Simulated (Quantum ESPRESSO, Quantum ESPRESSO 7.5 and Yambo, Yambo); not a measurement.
# Quasiparticle gap of CsI (Pm-3m) in Yambo

Wanted: ground state, empty states, screening and self-energy for CsI (Pm-3m).

Main program and level: Quantum ESPRESSO 7.5 and Yambo 5.3.0; PBE and many-body steps on it, plane waves.

**1. Set-up**

Symmetry: Pm-3m, No. 221, cubic system. The conventional cell has a = 4.567 Å, b = 4.567 Å, c = 4.567 Å, α = 90.00°, β = 90.00°, γ = 90.00°. Nearest to Cs lie 8 I at 3.95 Å. Nearest to I lie 8 Cs at 3.95 Å. Farther neighbours and most contacts between anions are not listed.

The cell and positions come from the Crystallography Open Database and are kept as given unless a step says otherwise.

**2. Ground state**

This step: Quantum ESPRESSO 7.5; DFT, PBE with spin-orbit coupling, plane waves, norm-conserving pseudopotentials.

The ground-state density comes first.

File pw.in:

```
&control
  calculation = 'scf'
  prefix = 'x'
  outdir = 'o'
  pseudo_dir = 'pseudo'
/
&system
  ibrav = 0
  nat = 2
  ntyp = 2
  ecutwfc = 76.0
  nbnd = 36
  force_symmorphic = .true.
  noncolin = .true.
  lspinorb = .true.
/
&electrons
  conv_thr = 1e-10
  electron_maxstep = 80
  mixing_beta = 0.5
/
ATOMIC_SPECIES
  Cs 132.91 Cs.upf
  I 126.9 I.upf
CELL_PARAMETERS angstrom
  4.5667000000 0.0000000000 0.0000000000
  0.0000000000 4.5667000000 0.0000000000
  0.0000000000 0.0000000000 4.5667000000
ATOMIC_POSITIONS crystal
  Cs 0.0000000000 0.0000000000 0.0000000000
  I 0.5000000000 0.5000000000 0.5000000000
K_POINTS automatic
  4 4 4 0 0 0
```

Launch:

```bash
$ OMP_NUM_THREADS=1 mpirun -n 8 pw.x -nk 8 -in pw.in > pw.out
```

Output:

```text
Program PWSCF v.7.5 starts

     This program is part of the open-source Quantum ESPRESSO suite
     for quantum simulation of materials; please cite
         "P. Giannozzi et al., J. Phys.:Condens. Matter 21 395502 (2009);
         "P. Giannozzi et al., J. Phys.:Condens. Matter 29 465901 (2017);
         "P. Giannozzi et al., J. Chem. Phys. 152 154105 (2020);
     in publications or presentations arising from this work. More details at
     Message from routine setup:
     using ibrav=0 with symmetry is DISCOURAGED, use correct ibrav instead

     G-vector sticks info

     bravais-lattice index     =            0
     lattice parameter (alat)  =       8.6298  a.u.
     unit-cell volume          =     642.6937 (a.u.)^3
     number of atoms/cell      =            2
     number of atomic types    =            2
     number of electrons       =        26.00
     number of Kohn-Sham states=           36
     kinetic-energy cutoff     =      76.0000  Ry
     charge density cutoff     =     304.0000  Ry
     scf convergence threshold =      1.0E-10
     mixing beta               =       0.5000
     number of iterations used =            8  plain     mixing
     Exchange-correlation= PBE
                           (   1   4   3   4   0   0   0)
     Non magnetic calculation with spin-orbit

     celldm(1)=   8.629812  celldm(2)=   0.000000  celldm(3)=   0.000000
     celldm(4)=   0.000000  celldm(5)=   0.000000  celldm(6)=   0.000000

     crystal axes: (cart. coord. in units of alat)
               a(1) = (   1.000000   0.000000   0.000000 )
               a(2) = (   0.000000   1.000000   0.000000 )
               a(3) = (   0.000000   0.000000   1.000000 )

     reciprocal axes: (cart. coord. in units 2 pi/alat)
               b(1) = (  1.000000  0.000000  0.000000 )
               b(2) = (  0.000000  1.000000  0.000000 )
               b(3) = (  0.000000  0.000000  1.000000 )
     Pseudo is Norm-conserving + core correction, Zval =  9.0
     Generated using ONCVPSP code by D. R. Hamann
     Using radial grid of 2414 points, 14 beta functions with:
     Pseudo is Norm-conserving + core correction, Zval = 17.0
     Generated using ONCVPSP code by D. R. Hamann
     Using radial grid of 1210 points, 10 beta functions with:
     Cs                9.00   132.91000     Cs( 1.00)
     I                17.00   126.90000     I ( 1.00)

     48 Sym. Ops., with inversion, found

   Cartesian axes

     site n.     atom                  positions (alat units)
         1        Cs     tau(   1) = (   0.0000000   0.0000000   0.0000000  )
         2        I      tau(   2) = (   0.5000000   0.5000000   0.5000000  )

     number of k points=    10
                       cart. coord. in units 2pi/alat
        k(    1) = (   0.0000000   0.0000000   0.0000000), wk =   0.0156250
        k(    2) = (   0.0000000   0.0000000   0.2500000), wk =   0.0937500
        k(    3) = (   0.0000000   0.0000000  -0.5000000), wk =   0.0468750
        k(    4) = (   0.0000000   0.2500000   0.2500000), wk =   0.1875000
        k(    5) = (   0.0000000   0.2500000  -0.5000000), wk =   0.1875000
        k(    6) = (   0.0000000  -0.5000000  -0.5000000), wk =   0.0468750
        k(    7) = (   0.2500000   0.2500000   0.2500000), wk =   0.1250000
        k(    8) = (   0.2500000   0.2500000  -0.5000000), wk =   0.1875000
        k(    9) = (   0.2500000  -0.5000000  -0.5000000), wk =   0.0937500
        k(   10) = (  -0.5000000  -0.5000000  -0.5000000), wk =   0.0156250

     Dense  grid:    57555 G-vectors     FFT dimensions: (  48,  48,  48)

     Initial potential from superposition of free atoms

     starting charge      25.9617, renormalised to      26.0000
     Starting wfcs are   28 randomized atomic wfcs +    8 random wfcs

     per-process dynamical memory:    86.3 Mb

     Self-consistent Calculation

     iteration #  1     ecut=    76.00 Ry     beta= 0.50

     Threshold (ethr) on eigenvalues was too large:
     Diagonalizing with lowered threshold

     total energy              =    -295.44538419 Ry
     estimated scf accuracy    <       0.02547259 Ry

     iteration #  2     ecut=    76.00 Ry     beta= 0.50

     total energy              =    -295.44979796 Ry
     estimated scf accuracy    <       0.00176909 Ry

     iteration #  3     ecut=    76.00 Ry     beta= 0.50

     total energy              =    -295.45014828 Ry
     estimated scf accuracy    <       0.00031601 Ry

     iteration #  4     ecut=    76.00 Ry     beta= 0.50

     total energy              =    -295.45021040 Ry
     estimated scf accuracy    <       0.00001339 Ry

     iteration #  5     ecut=    76.00 Ry     beta= 0.50

     total energy              =    -295.45021822 Ry
     estimated scf accuracy    <       0.00000091 Ry

     iteration #  6     ecut=    76.00 Ry     beta= 0.50

     total energy              =    -295.45021880 Ry
     estimated scf accuracy    <       0.00000031 Ry

     iteration #  7     ecut=    76.00 Ry     beta= 0.50

     total energy              =    -295.45021889 Ry
     estimated scf accuracy    <       0.00000001 Ry

     iteration #  8     ecut=    76.00 Ry     beta= 0.50

     total energy              =    -295.45021890 Ry
     estimated scf accuracy    <          3.2E-10 Ry

     iteration #  9     ecut=    76.00 Ry     beta= 0.50

     total energy              =    -295.45021890 Ry
     estimated scf accuracy    <          1.7E-10 Ry

     iteration # 10     ecut=    76.00 Ry     beta= 0.50

     End of self-consistent calculation

          k = 0.0000 0.0000 0.0000 (  7123 PWs)   bands (ev):

   -39.7455 -39.7455 -39.7455 -39.7455 -38.0337 -38.0337 -38.0328 -38.0328
   -38.0328 -38.0328 -16.2023 -16.2023  -6.4935  -6.4935  -4.0636  -4.0636
    -2.4258  -2.4258  -2.4258  -2.4258   3.3320   3.3320   4.3906   4.3906
     4.3906   4.3906   8.0301   8.0301   8.3368   8.3368   8.3368   8.3368
    11.9054  11.9054  11.9054  11.9810

          k = 0.0000 0.0000 0.2500 (  7156 PWs)   bands (ev):

   -39.7455 -39.7455 -39.7455 -39.7455 -38.0337 -38.0337 -38.0328 -38.0328
   -38.0328 -38.0328 -16.1899 -16.1899  -6.5019  -6.5019  -4.0600  -4.0600
    -2.4752  -2.4752  -2.3897  -2.3897   2.9272   2.9272   3.8801   3.8801
     4.3017   4.3017   8.7018   8.7018   9.1448   9.1448   9.5908   9.5908
    11.7719  11.7720  11.8591  11.8598

          k = 0.0000 0.0000-0.5000 (  7224 PWs)   bands (ev):

   -39.7455 -39.7455 -39.7455 -39.7455 -38.0337 -38.0337 -38.0328 -38.0328
   -38.0327 -38.0327 -16.1774 -16.1774  -6.5138  -6.5138  -4.0532  -4.0532
    -2.5106  -2.5106  -2.3527  -2.3527   2.4397   2.4397   3.6845   3.6845
     4.2090   4.2090   9.3627   9.3627  10.6287  10.6287  10.8748  10.8748
    10.8792  10.8792  11.9899  11.9900

          k = 0.0000 0.2500 0.2500 (  7179 PWs)   bands (ev):

     [... further k-points ...]

     highest occupied, lowest unoccupied level (ev):     4.3906    8.0301

!    total energy              =    -295.45021890 Ry
     estimated scf accuracy    <          3.0E-12 Ry

     The total energy is the sum of the following terms:
     one-electron contribution =    -150.58464799 Ry
     hartree contribution      =      80.30356247 Ry
     xc contribution           =     -75.08562865 Ry
     ewald contribution        =    -150.08350474 Ry

     convergence has been achieved in  10 iterations

     XML data file, charge density, pseudopotentials, collected wavefunctions

=------------------------------------------------------------------------------=
   JOB DONE.
=------------------------------------------------------------------------------=
```

Wall time 23 s (8 MPI ranks of Arm Neoverse V1, shared host); peak memory 1.2 GiB.

This step gave:

| Property | Result |
| --- | --- |
| total energy | -4019.8050 eV |
| gap | 3.640 eV |
| k of the valence top | 0, 0, 0 |
| k of the conduction bottom | 0, 0, 0 |
| least direct gap | 3.640 eV |

The gap is direct, at Γ.

**3. Bands along the symmetry lines**

Levels along a band path, at the cheap level, show where the edges lie and whether the meshes to come will hold them.

File pw.in:

```
&control
  calculation = 'bands'
  prefix = 'x'
  outdir = 'o'
  pseudo_dir = 'pseudo'
/
&system
  ibrav = 0
  nat = 2
  ntyp = 2
  ecutwfc = 76.0
  nbnd = 38
  force_symmorphic = .true.
  noncolin = .true.
  lspinorb = .true.
/
&electrons
  conv_thr = 1e-9
  electron_maxstep = 80
  diago_full_acc = .true.
  diago_thr_init = 5e-6
/
ATOMIC_SPECIES
  Cs 132.91 Cs.upf
  I 126.9 I.upf
CELL_PARAMETERS angstrom
  4.5667000000 0.0000000000 0.0000000000
  0.0000000000 4.5667000000 0.0000000000
  0.0000000000 0.0000000000 4.5667000000
ATOMIC_POSITIONS crystal
  Cs 0.0000000000 0.0000000000 0.0000000000
  I 0.5000000000 0.5000000000 0.5000000000
K_POINTS crystal
  50
  0.00000000 0.00000000 0.00000000 1
  0.00000000 0.06250000 0.00000000 1
  0.00000000 0.12500000 0.00000000 1
  0.00000000 0.18750000 0.00000000 1
  0.00000000 0.25000000 0.00000000 1
  0.00000000 0.31250000 0.00000000 1
  0.00000000 0.37500000 0.00000000 1
  0.00000000 0.43750000 0.00000000 1
  0.00000000 0.50000000 0.00000000 1
  0.06250000 0.50000000 0.00000000 1
  0.12500000 0.50000000 0.00000000 1
  0.18750000 0.50000000 0.00000000 1
  0.25000000 0.50000000 0.00000000 1
  0.31250000 0.50000000 0.00000000 1
  0.37500000 0.50000000 0.00000000 1
  0.43750000 0.50000000 0.00000000 1
  0.50000000 0.50000000 0.00000000 1
  0.43750000 0.43750000 0.00000000 1
  0.37500000 0.37500000 0.00000000 1
  0.31250000 0.31250000 0.00000000 1
  0.25000000 0.25000000 0.00000000 1
  0.18750000 0.18750000 0.00000000 1
  0.12500000 0.12500000 0.00000000 1
  0.06250000 0.06250000 0.00000000 1
  0.00000000 0.00000000 0.00000000 1
  0.06250000 0.06250000 0.06250000 1
  0.12500000 0.12500000 0.12500000 1
  0.18750000 0.18750000 0.18750000 1
  0.25000000 0.25000000 0.25000000 1
  0.31250000 0.31250000 0.31250000 1
  0.37500000 0.37500000 0.37500000 1
  0.43750000 0.43750000 0.43750000 1
  0.50000000 0.50000000 0.50000000 1
  0.43750000 0.50000000 0.43750000 1
  0.37500000 0.50000000 0.37500000 1
  0.31250000 0.50000000 0.31250000 1
  0.25000000 0.50000000 0.25000000 1
  0.18750000 0.50000000 0.18750000 1
  0.12500000 0.50000000 0.12500000 1
  0.06250000 0.50000000 0.06250000 1
  0.00000000 0.50000000 0.00000000 1
  0.50000000 0.50000000 0.50000000 1
  0.50000000 0.50000000 0.43750000 1
  0.50000000 0.50000000 0.37500000 1
  0.50000000 0.50000000 0.31250000 1
  0.50000000 0.50000000 0.25000000 1
  0.50000000 0.50000000 0.18750000 1
  0.50000000 0.50000000 0.12500000 1
  0.50000000 0.50000000 0.06250000 1
  0.50000000 0.50000000 0.00000000 1
```

Output:

```text
[banner, memory and clock lines left out]
Program PWSCF v.7.5 starts

     Atomic positions and unit cell read from directory:
     o/x.save/

     Message from routine setup:
     using ibrav=0 with symmetry is DISCOURAGED, use correct ibrav instead

     G-vector sticks info

     bravais-lattice index     =            0
     lattice parameter (alat)  =       8.6298  a.u.
     unit-cell volume          =     642.6937 (a.u.)^3
     number of atoms/cell      =            2
     number of atomic types    =            2
     number of electrons       =        26.00
     number of Kohn-Sham states=           38
     kinetic-energy cutoff     =      76.0000  Ry
     charge density cutoff     =     304.0000  Ry
     Exchange-correlation= PBE
                           (   1   4   3   4   0   0   0)
     Non magnetic calculation with spin-orbit

     celldm(1)=   8.629812  celldm(2)=   0.000000  celldm(3)=   0.000000
     celldm(4)=   0.000000  celldm(5)=   0.000000  celldm(6)=   0.000000

     crystal axes: (cart. coord. in units of alat)
               a(1) = (   1.000000   0.000000   0.000000 )
               a(2) = (   0.000000   1.000000   0.000000 )
               a(3) = (   0.000000   0.000000   1.000000 )

     reciprocal axes: (cart. coord. in units 2 pi/alat)
               b(1) = (  1.000000  0.000000  0.000000 )
               b(2) = (  0.000000  1.000000  0.000000 )
               b(3) = (  0.000000  0.000000  1.000000 )
     Pseudo is Norm-conserving + core correction, Zval =  9.0
     Generated using ONCVPSP code by D. R. Hamann
     Using radial grid of 2414 points, 14 beta functions with:
     Pseudo is Norm-conserving + core correction, Zval = 17.0
     Generated using ONCVPSP code by D. R. Hamann
     Using radial grid of 1210 points, 10 beta functions with:
     Cs                9.00   132.91000     Cs( 1.00)
     I                17.00   126.90000     I ( 1.00)

     48 Sym. Ops., with inversion, found

   Cartesian axes

     site n.     atom                  positions (alat units)
         1        Cs     tau(   1) = (   0.0000000   0.0000000   0.0000000  )
         2        I      tau(   2) = (   0.5000000   0.5000000   0.5000000  )

     number of k points=    50
                       cart. coord. in units 2pi/alat
        k(    1) = (   0.0000000   0.0000000   0.0000000), wk =   0.0200000
        k(    2) = (   0.0000000   0.0625000   0.0000000), wk =   0.0200000
        k(    3) = (   0.0000000   0.1250000   0.0000000), wk =   0.0200000
[...]
[... 38 further rows ...]
        k(   49) = (   0.5000000   0.5000000   0.0625000), wk =   0.0200000
        k(   50) = (   0.5000000   0.5000000   0.0000000), wk =   0.0200000

     Dense  grid:    57555 G-vectors     FFT dimensions: (  48,  48,  48)

     The potential is recalculated from file :
     o/x.save/charge-density

     Starting wfcs are   28 randomized atomic wfcs +   10 random wfcs

     Band Structure Calculation

     End of band structure calculation

          k = 0.0000 0.0000 0.0000 (  7123 PWs)   bands (ev):

   -39.7456 -39.7456 -39.7456 -39.7456 -38.0337 -38.0337 -38.0329 -38.0329
   -38.0329 -38.0329 -16.2023 -16.2023  -6.4935  -6.4935  -4.0636  -4.0636
    -2.4258  -2.4258  -2.4258  -2.4258   3.3320   3.3320   4.3906   4.3906
[...]
11.9055  11.9055  11.9055  11.9056  11.9859  11.9860

          k = 0.0000 0.0625 0.0000 (  7132 PWs)   bands (ev):

[...]
11.8858  11.8858  11.9082  11.9082  11.9840  11.9841

          k = 0.0000 0.1250 0.0000 (  7140 PWs)   bands (ev):

[...]
11.8390  11.8390  11.8902  11.8902  12.0155  12.0156

[...]
k = 0.5000 0.5000 0.0625 (  7204 PWs)   bands (ev):

[...]
10.2931  10.2931  13.6666  13.6693  13.7665  13.7676

          k = 0.5000 0.5000 0.0000 (  7184 PWs)   bands (ev):

[...]
-2.8421  -2.8421  -2.4625  -2.4625   2.8887   2.8887   3.4968   3.4968
     4.2732   4.2732   8.4002   8.4002   9.0790   9.0790  10.2505  10.2505
    10.2723  10.2724  13.6974  13.6980  13.7249  13.8069

     XML data file, pseudopotentials, collected wavefunctions
```

Wall time 25 s (8 MPI ranks); peak memory 1 GiB; 3.3 min of CPU time.

This step gave:

```yaml
gap: 3.639 eV
k_of_the_valence_top: 0, 0, 0
k_of_the_conduction_bottom: 0, 0, 0
least_direct_gap: 3.639 eV
```

The gap is 3.639 eV, as in the run before at this level.

Electronic bands along the path, in eV, zero at the top of the highest filled band:

```csv
point,band 23,band 24,band 25,band 26,band 27,band 28,band 29,band 30
Γ,0.00,0.00,0.00,0.00,3.64,3.64,3.95,3.95
halfway,-0.51,-0.51,-0.09,-0.09,4.31,4.31,4.75,4.75
X,-0.71,-0.71,-0.18,-0.18,4.97,4.97,6.24,6.24
halfway,-0.83,-0.83,-0.22,-0.22,4.71,4.71,5.28,5.28
M,-0.89,-0.89,-0.12,-0.12,4.01,4.01,4.69,4.69
halfway,-0.72,-0.72,-0.21,-0.21,4.78,4.78,4.99,4.99
Γ,0.00,0.00,0.00,0.00,3.64,3.64,3.95,3.95
halfway,-0.72,-0.72,-0.65,-0.65,5.68,5.68,5.78,5.78
R,-1.31,-1.31,-1.31,-1.31,6.63,6.63,7.08,7.08
halfway,-0.98,-0.98,-0.57,-0.57,5.26,5.26,5.59,5.59
X,-0.71,-0.71,-0.18,-0.18,4.97,4.97,6.24,6.24
jump to R,-1.31,-1.31,-1.31,-1.31,6.63,6.63,7.08,7.08
halfway,-1.11,-1.11,-0.82,-0.82,5.11,5.11,6.11,6.11
M,-0.89,-0.89,-0.12,-0.12,4.01,4.01,4.69,4.69
```

(Continued in part 2 of 3.)

[Paths, hosts, dates, memory and timing lines, banners, echoed tables and standing remarks are left out of the program output.]

[Logs are printed without paths, hosts, clocks, repeated set-up lines and the standing remarks that a program may print on its own settings, such as how far it seeks lower states.]

[Runs of the session that timed out or met a known fault of the program may be left out.]

[Hosts, paths, dates, database ids (printed as entryN), source tags and the programs' standing remarks are cut or masked in the printed files.]
